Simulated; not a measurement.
# Angle-resolved view of trilayer T-VS2, part 2 of 4

Wanted: the bands by layer, the work function or ionisation potential, and valence spectra of trilayer T-VS2.

DFT, LDA, plane-wave PAW, default files, scalar-relativistic.

So far. Step 2 (The crystal that the slab is cut from): At this lattice the functional leaves a pressure of -8.6 GPa, which narrows the bands against the functional's own equilibrium. At the Fermi level the DOS is 2.96 states/eV a cell, and on the broadened curves V 3d holds 77 % of the total there.

### 3. Relaxing the atoms

System of this step: VS2. The cell holds 9 atoms: 6 S and 3 V. Cell: a = 3.270 Å, b = 3.270 Å, c = 29.707 Å, α = 90.0°, β = 90.0°, γ = 120.0°. It derives from VS2. How the cell was made: sheets cut from a layered crystal; 3 sheets. Regions: L1, 1 atom (1 S); L2, 1 atom (1 V); L3, 1 atom (1 S); mid, 1 atom (1 V); rest, 5 atoms (4 S and 1 V). Vacuum lies along c.

Levels and vacuum steps follow bond lengths, so the atoms are relaxed first. A dispersion term is on, which sets the spacing of the sheets. Its parameters are those fitted for PBE, a rough choice beside LDA, which binds strongly by itself.

input.yaml

```yaml
crystal:
  lattice:
    - [3.269665228, 0.0, 0.0]
    - [-1.634832614, 2.831613149, 0.0]
    - [0.0, 0.0, 29.7066214663]
  atoms:
    - { symbol: S, position: [0.333333333, 0.666666667, 0.747531034] }
    - { symbol: V, position: [0.0, 0.0, 0.699722199], spin: 2.0 }
    - { symbol: S, position: [0.666666667, 0.333333333, 0.651913364] }
    - { symbol: S, position: [0.333333333, 0.666666667, 0.547808835] }
    - { symbol: V, position: [0.0, 0.0, 0.5], spin: 2.0 }
    - { symbol: S, position: [0.666666667, 0.333333333, 0.452191165] }
    - { symbol: S, position: [0.333333333, 0.666666667, 0.348086636] }
    - { symbol: V, position: [0.0, 0.0, 0.300277801], spin: 2.0 }
    - { symbol: S, position: [0.666666667, 0.333333333, 0.252468966] }
magnetization:
  spin_polarized: true
kpoints:
  mp_grid: { grid: [12, 12, 1] }
scf:
  occupations: { method: fermi_dirac, width: 0.05 }
  n_extra_bands: 9
hamiltonian:
  xc: lda
  pseudopotentials: { kind: paw }
  dispersion: d3bj
output:
  forces: true
  write_potential: true
  volumetric_format: []
relax:
  f_tol: 0.03
  max_steps: 45
  cell: { fix: [c, alpha, beta] }
```

On the command line:

```sh
$ dft run input.yaml --threads 4 --pin off --max-ram 8192MiB --backend cpu --events-out ev --progress --plain --runs-dir out
```

Numbers of over 12 decimals in the logs are rounded to 6 here.

What it wrote:

```text
Warning: the band count 47 (scf.n_extra_bands) hosts the net moment |M| = 6.0000 μB (N_el = 75) but caps the reachable moment at 2·n_bands − N_el = 19.0000 μB, below the 50 bands that the automatic rule leaves for it — a moment growing past the seed, or the majority channel's smearing tail, pins there with fewer empty majority states than that count leaves; raise or omit scf.n_extra_bands unless the cap is intended
Warning: the engine holds no damping parameters fitted to this dispersion correction and functional, so the run takes those fitted to pbe (hamiltonian.dispersion, under Limitations)
[...]
Crystal: 9 atoms, lattice volume = 275.037 Å³
Basis set: ecut = 420 eV, 5499 PW (Γ)
Bands: 47, of which v1, the nominal top of the filled ones, is band 38 counted from 1 (37 counted from 0)
Symmetry: 12 space group operations
[...]
k-points: 19 of 144
[...]
Starting moments: Σ|m| = 6 μB on 3 of 9 sites
[...]
SCF iter   1: F=—  HF=-13811.342158 eV  |F-HF|=—  |Δ(HF+E_count)|=         —  Δρ=4.32e-2 (↑4.32e-2 ↓2.01e-2)  dr2=7.29e0  dr2_m=1.36e0  M=3.000 μB ∫|m|=4.349 μB  β_m=0.30  ethr=3.10e-3  ⟨swp⟩=7.5  Hψ=7856  notcnv=0
[...]
spin=Collinear: LDOS preconditioning applied to the charge; magnetization (m = ρ↑ − ρ↓) channel mixes plain (no charge-response kernel on spin).
SCF iter   2: F=—  HF=-13809.292914 eV  |F-HF|=—  |Δ(HF+E_count)|=    2.05e0  Δρ=2.54e-2 (↑2.54e-2 ↓1.32e-2)  dr2=1.85e0  dr2_m=6.15e-1  M=2.997 μB ∫|m|=4.366 μB  β_m=0.45  ethr=3.10e-3  ⟨swp⟩=2.0  Hψ=3156  notcnv=0  defer=37
[...]
SCF iter  20: F=-13809.589479 eV  HF=-13809.589479 eV  |F-HF|=5.09e-11  |Δ(HF+E_count)|=  1.20e-10  Δρ=2.04e-8 (↑2.04e-8 ↓1.56e-8)  dr2=1.10e-11  dr2_m=3.77e-13  M=0.226 μB ∫|m|=0.273 μB  ethr=1.00e-12  ⟨swp⟩=5.5  Hψ=9895  notcnv=0
SCF 1 converged in 20 iterations: F = -13809.589479 eV  dr2 = 1.10e-11
[...]
relax step   1: F+E_penalty+E_count = -13809.58947921 eV  Δ(F+E_penalty+E_count) = +0.000e0 eV  max|allowed force component| = 4.239e-1 eV/Å  Δτ_max = 0.0000 Å  P = -6.851 GPa  Ω = 275.037 Å³  fix = [c, alpha, beta]  reactions: c -3.837 GPa  (20 SCF iters, accepted)
Crystal: 9 atoms, lattice volume = 248.557 Å³
Basis set: ecut = 420 eV, 4827 PW (Γ)
[...]
Starting moments: Σ|m| = 6 μB on 3 of 9 sites; this step starts from the density that it was given
[...]
iter 1 solved again at ethr=2.50e-4 eV; its pass at ethr=3.10e-3 eV (dr2=1.88e-1 eV) is discarded
[...]
SCF iter  10: F=-13810.537648 eV  HF=-13810.537648 eV  |F-HF|=2.31e-9  |Δ(HF+E_count)|=   8.51e-9  Δρ=6.04e-7 (↑3.73e-7 ↓6.04e-7)  dr2=2.71e-9  dr2_m=4.11e-10  M=0.000 μB ∫|m|=0.000 μB  ethr=5.23e-11  ⟨swp⟩=6.9  Hψ=11786  notcnv=0
the starting moments were not kept: the SCF closed with an absolute magnetisation of 1.1e-4 μB, where they sum to 6 μB in size (3 sites). That is at most 0.1 of that sum. Measured as dr2_m measures the in/out step, that magnetisation stands 2.3e-9 eV from none, at or under the dr2_threshold of 9.0e-7 eV: it is no larger than a step whose dr2_m would equal this threshold.
SCF 2 converged in 10 iterations: F = -13810.537648 eV  dr2 = 2.71e-9
relax step   2: F+E_penalty+E_count = -13810.53764831 eV  Δ(F+E_penalty+E_count) = -9.482e-1 eV  max|allowed force component| = 4.059e-1 eV/Å  Δτ_max = 0.0992 Å  P = -4.059 GPa  Ω = 248.557 Å³  energy of the carried Pulay correction = +3.166e-3 eV  fix = [c, alpha, beta]  reactions: c -4.627 GPa  (10 SCF iters, dr2 threshold 9.00e-7 eV, accepted)
Crystal: 9 atoms, lattice volume = 235.182 Å³
Basis set: ecut = 420 eV, 4551 PW (Γ)
[...]
SCF iter   9: F=-13810.780069 eV  HF=-13810.780069 eV  |F-HF|=3.94e-9  |Δ(HF+E_count)|=   1.22e-8  Δρ=1.19e-6 (↑6.15e-7 ↓1.19e-6)  dr2=5.08e-9  dr2_m=6.32e-10  M=-0.000 μB ∫|m|=0.000 μB  ethr=2.24e-10  ⟨swp⟩=8.0  Hψ=13113  notcnv=0
[...]
SCF 3 converged in 9 iterations: F = -13810.780069 eV  dr2 = 5.08e-9
relax step   3: F+E_penalty+E_count = -13810.78006903 eV  Δ(F+E_penalty+E_count) = -2.424e-1 eV  max|allowed force component| = 2.173e-1 eV/Å  Δτ_max = 0.1951 Å  P = +0.310 GPa  Ω = 235.182 Å³  energy of the carried Pulay correction = +4.890e-3 eV  fix = [c, alpha, beta]  reactions: c -1.422 GPa  (9 SCF iters, dr2 threshold 9.00e-7 eV, accepted)
[...]
relax step   4: F+E_penalty+E_count = -13810.88828635 eV  Δ(F+E_penalty+E_count) = -1.082e-1 eV  max|allowed force component| = 1.342e-1 eV/Å  Δτ_max = 0.1942 Å  P = -0.492 GPa  Ω = 237.914 Å³  energy of the carried Pulay correction = +4.530e-3 eV  fix = [c, alpha, beta]  reactions: c -1.765 GPa  (10 SCF iters, dr2 threshold 9.00e-7 eV, accepted)
[...]
relax step   5: F+E_penalty+E_count = -13810.94322269 eV  Δ(F+E_penalty+E_count) = -5.494e-2 eV  max|allowed force component| = 3.409e-2 eV/Å  Δτ_max = 0.1945 Å  P = -0.100 GPa  Ω = 239.176 Å³  energy of the carried Pulay correction = +4.365e-3 eV  fix = [c, alpha, beta]  reactions: c -0.487 GPa  (10 SCF iters, dr2 threshold 9.00e-7 eV, accepted)
[...]
relax step   6: F+E_penalty+E_count = -13810.94602673 eV  Δ(F+E_penalty+E_count) = -2.804e-3 eV  max|allowed force component| = 2.500e-2 eV/Å  Δτ_max = 0.0792 Å  P = +0.049 GPa  Ω = 240.015 Å³  energy of the carried Pulay correction = +4.256e-3 eV  fix = [c, alpha, beta]  reactions: c +0.157 GPa  (10 SCF iters, dr2 threshold 7.26e-8 eV, accepted)
[...]
SCF iter   6: F=-13810.943794 eV  HF=-13810.943794 eV  |F-HF|=7.28e-12  |Δ(HF+E_count)|=  1.46e-11  Δρ=3.87e-8 (↑3.87e-8 ↓3.62e-8)  dr2=8.02e-12  dr2_m=1.41e-14  M=-0.000 μB ∫|m|=0.000 μB  ethr=1.00e-12  ⟨swp⟩=6.8  Hψ=10273  notcnv=0
[...]
SCF 7 converged in 6 iterations: F = -13810.943794 eV  dr2 = 8.02e-12
relax step   7: F+E_penalty+E_count = -13810.94379367 eV  Δ(F+E_penalty+E_count) = +2.233e-3 eV  max|allowed force component| = 2.495e-2 eV/Å  Δτ_max = 0.0000 Å  P = +0.039 GPa  Ω = 240.015 Å³  fix = [c, alpha, beta]  reactions: c +0.150 GPa  stress off target by 1.60e-2 GPa on what of the cell is left free  SCF on the basis re-selected at this cell (its energy is not comparable with the rows above)  (6 SCF iters)
basis re-selected at this cell: Δ(F+E_penalty+E_count) = +2.233e-3 eV, ΔP = -0.010 GPa vs the last step (what re-selecting the basis moved, of the pressure what is left beyond the Pulay correction that the steps carried, after the strain that the cell walked since its last selection, with what the two solves' SCF thresholds leave and, on support functions, any second-order correction that the steps lacked; it is no m [...]
WARN: The output density's exchange-correlation potential varies sharply where the density is thin. Do not read a vacuum level from v_tot or v_xc, or from such a field of the output density. On a cell that repeats whose density bears no net charge and no dipole along the vacuum's axis use v_es (v_loc + v_h of the components); under efield.dipole_correction with no amplitude use v_es + v_field, which holds any externa [...]
SCF converged after 6 iterations
Magnetization: -0.0000 μB (37.5000 up, 37.5000 down)
Absolute magnetization: 0.0000 μB (∫|ρ↑−ρ↓|, with the PAW one-centre terms)
[...]
Per-site moments (μB) at R_I (Å): [(7.396633565634271e-9, 0.950979), (-8.433566591422165e-8, 0.940268), (8.07517856994529e-9, 0.940268), (1.0063602546683078e-8, 0.943594), (-1.7687110297946252e-7, 0.943594), (1.0063602545657234e-8, 0.943594), (8.075178616842312e-9, 0.940268), (-8.433566595019682e-8, 0.940268), (7.3966336040869255e-9, 0.950979)]
Free energy (F): -13810.943794 eV
[...]
Internal energy: -13810.892926 eV  (E = F + TS)
E sigma→0 (E₀):  -13810.918360 eV
Entropy (-TS):   -0.050868 eV (-5.652 meV/atom)
Fermi energy:    3.725442 eV
[...]
--- Forces (eV/Å), atoms counted from 1 ---
  atom   1  S      0.00000000    -0.00000000    -0.00268560
  atom   2  V      0.00000000     0.00000000     0.02495389
  atom   3  S     -0.00000000     0.00000000     0.00872792
  atom   4  S      0.00000000    -0.00000000    -0.01235653
  atom   5  V      0.00000000     0.00000000     0.00000000
  atom   6  S      0.00000000     0.00000000     0.01235653
  atom   7  S      0.00000000    -0.00000000    -0.00872792
  atom   8  V      0.00000000    -0.00000000    -0.02495389
  atom   9  S      0.00000000     0.00000000     0.00268560
  max |Σ_I F_I| component: 4.63e-18 eV/Å
--- Stress (GPa, compression-positive) ---
       -0.016014       0.000000       0.000000
        0.000000      -0.016014      -0.000000
        0.000000      -0.000000       0.150421
  P = ⅓ Tr σ = 0.0395 GPa (0.395 kbar)
--- Band table (eV; the first three rows and the last of 38) ---
  k-point 0 ↑: bands = [... 34 lower, 3.6474, 3.6517, 3.6517, 4.1473, 4.1473, 4.4589, 4.4589, 4.5770, ... 5 higher]
  k-point 1 ↑: bands = [... 34 lower, 3.2989, 3.3388, 3.4955, 4.0090, 4.0853, 4.5177, 4.5901, 4.7427, ... 5 higher]
  k-point 2 ↑: bands = [... 34 lower, 2.8884, 2.8946, 3.3770, 3.7868, 3.8415, 4.6302, 4.8271, 5.0118, ... 5 higher]
  k-point 18 ↓: bands = [... 34 lower, 0.8055, 0.8055, 4.5161, 4.5161, 4.8242, 4.8242, 4.8545, 4.9222, ... 5 higher]
--- Relaxed structure (6 steps of the walk, 6 accepted, 1 SCFs on fresh bases) ---
  F+E_penalty+E_count = -13810.94379367 eV   max|allowed force component| = 2.495e-2 eV/Å   (the final SCF, on the basis selected at the relaxed cell)
  cell:  # Å, volume = 240.0153 Å³
    - [3.054412, 0, 0]
    - [-1.527206, 2.645198, 0]
    - [0, 0, 29.7066214663]
  atoms:
    - { symbol: S, position: [0.333333, 0.666667, 0.726156] }
    - { symbol: V, position: [-3.2006256654759505e-17, -9.144644758502712e-18, 0.676169] }
    - { symbol: S, position: [0.666667, 0.333333, 0.627549] }
    - { symbol: S, position: [0.333333, 0.666667, 0.549046] }
    - { symbol: V, position: [0, 0, 0.500000] }
    - { symbol: S, position: [0.666667, 0.333333, 0.450954] }
    - { symbol: S, position: [0.333333, 0.666667, 0.372451] }
    - { symbol: V, position: [3.200625665475951e-17, 9.144644758502712e-18, 0.323831] }
    - { symbol: S, position: [0.666667, 0.333333, 0.273844] }
```

It took 76 s on 4 threads of Arm Neoverse V2, shared host; peak memory 0.95 GiB; 4.9 min of CPU time.

Step by step:

| step | energy less that of the first step (eV) | largest force component (eV/Å) | pressure (GPa) | volume (Å³) |
| --- | --- | --- | --- | --- |
| 1 | 0.0000 | 0.4239 | -6.85 | 275.04 |
| 2 | -0.9482 | 0.4059 | -4.06 | 248.56 |
| 3 | -1.1906 | 0.2173 | 0.31 | 235.18 |
| 4 | -1.2988 | 0.1342 | -0.49 | 237.91 |
| 5 | -1.3537 | 0.0341 | -0.10 | 239.18 |
| 6 | -1.3565 | 0.0250 | 0.05 | 240.02 |
| 7* | -1.3543 | 0.0250 | 0.04 | 240.02 |

Relaxation steps marked * repeat the geometry before them on a plane-wave basis chosen anew for their cell, so energy and pressure can jump there.

Forces are held to the 12 operations that the run works with; a distortion that breaks them can't arise in this run.

| cell as run | before | after | change |
| --- | --- | --- | --- |
| a (Å) | 3.270 | 3.054 | -6.6 % |
| b (Å) | 3.270 | 3.054 | -6.6 % |

The atoms that moved most (Å, along periodic axes as changes of fractional coordinates times the final cell, across vacuum about the mean position):

| atom | dx | dy | dz | length |
| --- | --- | --- | --- | --- |
| S3 | 0.000 | 0.000 | -0.724 | 0.724 |
| S7 | 0.000 | 0.000 | 0.724 | 0.724 |
| V8 | 0.000 | 0.000 | 0.700 | 0.700 |
| V2 | 0.000 | 0.000 | -0.700 | 0.700 |
| S1 | 0.000 | 0.000 | -0.635 | 0.635 |
| S9 | 0.000 | 0.000 | 0.635 | 0.635 |
| S6 | 0.000 | 0.000 | -0.037 | 0.037 |
| S4 | 0.000 | 0.000 | 0.037 | 0.037 |

Numbers from this step:

- free energy: -13810.9438 eV
- energy at zero smearing: -13810.9184 eV
- smearing term TS: 0.05087 eV
- Fermi energy: 3.725 eV
- pressure: 0.03946 GPa
- work function, upper face: 5.735 eV
- work function, lower face: 5.735 eV

Moves this large partly reflect the lattice, which isn't this functional's own: the parent crystal stands at -8.6 GPa.

### 4. Layer-resolved bands, DOS and potential

This is the main run. States are solved along the surface zone's path and weighed by where they lie along the normal, since photoemission sees the top layers.

input.yaml

```yaml
crystal:
  lattice:
    - [3.0544115931, 0.0, 0.0]
    - [-1.5272057965, 2.6451980332, 0.0]
    - [0.0, 0.0, 29.7066214663]
  atoms:
    - { symbol: S, position: [0.3333333333, 0.6666666667, 0.7261557498] }
    - { symbol: V, position: [0.0, 0.0, 0.6761685325], spin: 2.0 }
    - { symbol: S, position: [0.6666666667, 0.3333333333, 0.6275494365] }
    - { symbol: S, position: [0.3333333333, 0.6666666667, 0.5490462918] }
    - { symbol: V, position: [0.0, 0.0, 0.5], spin: 2.0 }
    - { symbol: S, position: [0.6666666667, 0.3333333333, 0.4509537082] }
    - { symbol: S, position: [0.3333333333, 0.6666666667, 0.3724505635] }
    - { symbol: V, position: [0.0, 0.0, 0.3238314675], spin: 2.0 }
    - { symbol: S, position: [0.6666666667, 0.3333333333, 0.2738442502] }
magnetization:
  spin_polarized: true
kpoints:
  mp_grid: { grid: [18, 18, 1] }
scf:
  occupations: { method: fermi_dirac, width: 0.05 }
  n_extra_bands: 9
hamiltonian:
  xc: lda
  pseudopotentials: { kind: paw }
output:
  forces: true
  write_potential: true
  volumetric_format: []
  efg: { contact_densities: true }
  dos:
    projected: true
    de: 0.05
    e_range: [-30, 12]
    method: { smearing: { sigma: 0.15, scheme: gaussian } }
  eigenstates:
    kpoints:
      - [0.33333333, 0.33333333, 0.0]
      - [0.31666667, 0.31666667, 0.0]
      - [0.3, 0.3, 0.0]
      - [0.28333333, 0.28333333, 0.0]
      - [0.26666667, 0.26666667, 0.0]
      - [0.25, 0.25, 0.0]
      # [... 40 more points ...]
      - [0.36666667, 0.26666667, 0.0]
      - [0.35, 0.3, 0.0]
    e_range: [-8.0, 4.0]
    unfold:
      supercell_matrix: [[1, 0, 0], [0, 1, 0], [0, 0, 1]]
      layers:
        axis: 3
        edges: [0.139194, 0.348141, 0.425703, 0.574297, 0.651859, 0.860805]
```

What it wrote:

```text
[...]
Crystal: 9 atoms, lattice volume = 240.015 Å³
Basis set: ecut = 420 eV, 4659 PW (Γ)
Bands: 47, of which v1, the nominal top of the filled ones, is band 38 counted from 1 (37 counted from 0)
Symmetry: 12 space group operations
[...]
k-points: 37 of 324
[...]
Starting moments: Σ|m| = 6 μB on 3 of 9 sites
[...]
SCF iter   1: F=—  HF=-13810.938999 eV  |F-HF|=—  |Δ(HF+E_count)|=         —  Δρ=7.25e-2 (↑7.25e-2 ↓3.92e-2)  dr2=7.57e0  dr2_m=5.94e0  M=0.387 μB ∫|m|=1.177 μB  β_m=0.30  ethr=3.10e-3  ⟨swp⟩=8.1  Hψ=16398  notcnv=0
[...]
SCF iter  12: F=-13807.033577 eV  HF=-13807.033577 eV  |F-HF|=2.06e-9  |Δ(HF+E_count)|=   6.07e-9  Δρ=4.45e-7 (↑4.45e-7 ↓2.79e-7)  dr2=2.34e-9  dr2_m=3.94e-11  M=-0.000 μB ∫|m|=0.000 μB  ethr=3.63e-11  ⟨swp⟩=13.4  Hψ=26245  notcnv=0
SCF 1 converged in 12 iterations: F = -13807.033577 eV  dr2 = 2.34e-9
[...]
WARN: the starting moments were not kept: the SCF closed with an absolute magnetisation of 2.0e-5 μB, where they sum to 6 μB in size (3 sites). That is at most 0.1 of that sum. Measured as dr2_m measures the in/out step, that magnetisation stands 5.8e-11 eV from none, at or under the dr2_threshold of 1.0e-7 eV: it is no larger than a step whose dr2_m would equal this threshold. The system may hold no moment; this SCF [...]
[...]
NSCF: frozen V_eff on 48 k-points
SCF converged after 12 iterations
Magnetization: -0.0000 μB (37.5000 up, 37.5000 down)
Absolute magnetization: 0.0000 μB (∫|ρ↑−ρ↓|, with the PAW one-centre terms)
[...]
Per-site moments (μB) at R_I (Å): [(4.170853325196873e-7, 0.950979), (-2.9806206929340524e-6, 0.940268), (6.232382150297841e-7, 0.940268), (1.2325856245725807e-6, 0.943594), (-5.705824691382155e-6, 0.943594), (1.232585624574444e-6, 0.943594), (6.232382150671109e-7, 0.940268), (-2.9806206929368587e-6, 0.940268), (4.1708533251636303e-7, 0.950979)]
Free energy (F): -13807.033577 eV
[...]
Internal energy: -13806.989787 eV  (E = F + TS)
E sigma→0 (E₀):  -13807.011682 eV
Entropy (-TS):   -0.043790 eV (-4.866 meV/atom)
Fermi energy:    3.740353 eV
[...]
--- Forces (eV/Å), atoms counted from 1 ---
  atom   1  S     -0.00000000    -0.00000000     0.12870942
  atom   2  V     -0.00000000     0.00000000     0.14018803
  atom   3  S     -0.00000000     0.00000000     0.04930387
  atom   4  S     -0.00000000    -0.00000000    -0.02160387
  atom   5  V      0.00000000    -0.00000000     0.00000000
  atom   6  S      0.00000000     0.00000000     0.02160387
  atom   7  S      0.00000000    -0.00000000    -0.04930387
  atom   8  V      0.00000000     0.00000000    -0.14018803
  atom   9  S      0.00000000     0.00000000    -0.12870942
  max |Σ_I F_I| component: 6.94e-18 eV/Å
[...]
atom   1  S  V_zz =    -6.499723   η = 0.0000   by run symmetry: allowed
[...]
atom   2  V  V_zz =    -5.510347   η = 0.0000   by run symmetry: allowed
[...]
atom   3  S  V_zz =    -1.942620   η = 0.0000   by run symmetry: allowed
[...]
atom   4  S  V_zz =    -2.387980   η = 0.0000   by run symmetry: allowed
[...]
atom   5  V  V_zz =    -5.407967   η = 0.0000   by run symmetry: allowed
[...]
atom   6  S  V_zz =    -2.387980   η = 0.0000   by run symmetry: allowed
[...]
atom   7  S  V_zz =    -1.942620   η = 0.0000   by run symmetry: allowed
[...]
atom   8  V  V_zz =    -5.510347   η = 0.0000   by run symmetry: allowed
[...]
atom   9  S  V_zz =    -6.499723   η = 0.0000   by run symmetry: allowed
[...]
--- Band table (eV; the first three rows and the last of 74) ---
  k-point 0 ↑: bands = [... 34 lower, 3.6501, 3.6544, 3.6544, 4.1469, 4.1469, 4.4576, 4.4576, 4.5759, ... 5 higher]
  k-point 1 ↑: bands = [... 34 lower, 3.4654, 3.4898, 3.5193, 4.0574, 4.1876, 4.3649, 4.5815, 4.6142, ... 5 higher]
  k-point 2 ↑: bands = [... 34 lower, 3.1285, 3.1812, 3.4745, 3.9616, 3.9975, 4.6020, 4.6522, 4.8638, ... 5 higher]
  k-point 36 ↓: bands = [... 34 lower, 0.8055, 0.8055, 4.5183, 4.5183, 4.8266, 4.8266, 4.8538, 4.9243, ... 5 higher]
```

It took 31 s on 4 threads; peak memory 1.1 GiB.

This step gave:

* free energy: -13807.0336 eV
* energy at zero smearing: -13807.0117 eV
* smearing term TS: 0.04379 eV
* Fermi energy: 3.740 eV
* share of occupied states in no projected shell: 0.0131 of the occupied states in the window
* DOS at the Fermi level: 5.148 states/eV/cell
* work function, upper face: 5.720 eV
* work function, lower face: 5.720 eV

A(k,E), total, spin up over k along the path and E. Zero: Fermi level.

Ten even steps from '0' (0.1 eV⁻¹) to '9' (11.4 eV⁻¹), each cell a mean:
```
001211110000000000000111110000
224444322210001223333343444422
863223345543234555565444444568
455432221246764321100000001244
002343222334443210000000012210
000001232227983233210000121000
000000001264136422233333310000
000000022441113344444444100000
000001223410001323333323300000
000023235311111221111111331000
001322453222222343211111233200
455335433447875345454332234444
653465221231212202223444433456
235542332211011122322333455432
122323321100000112321111112321
122123322110000122232000000221
432332000001110000122211111234
532331110000000001122111112235
344321111111111111223211111243
000000001000000010001321123310
000000000011111100000023321000
000000000000000000000000000000
```
Columns: k along the path (Å⁻¹) from 0 to 3.24; rows upwards: E (eV) from -7.7 to 2.34.

(Part 2 of 4 ends here.)

[Logs are printed without paths, hosts, clocks, repeated set-up lines and the standing remarks that a program may print on its own settings, such as how far it seeks lower states.]

[Hosts, paths, dates, database ids (printed as entryN), source tags and the programs' standing remarks are cut or masked in the printed files.]

[Maps of the electrostatic potential energy from the program leave out the sawtooth potential of an applied field or a dipole correction, so their vacuum need not be flat; work functions include it.]
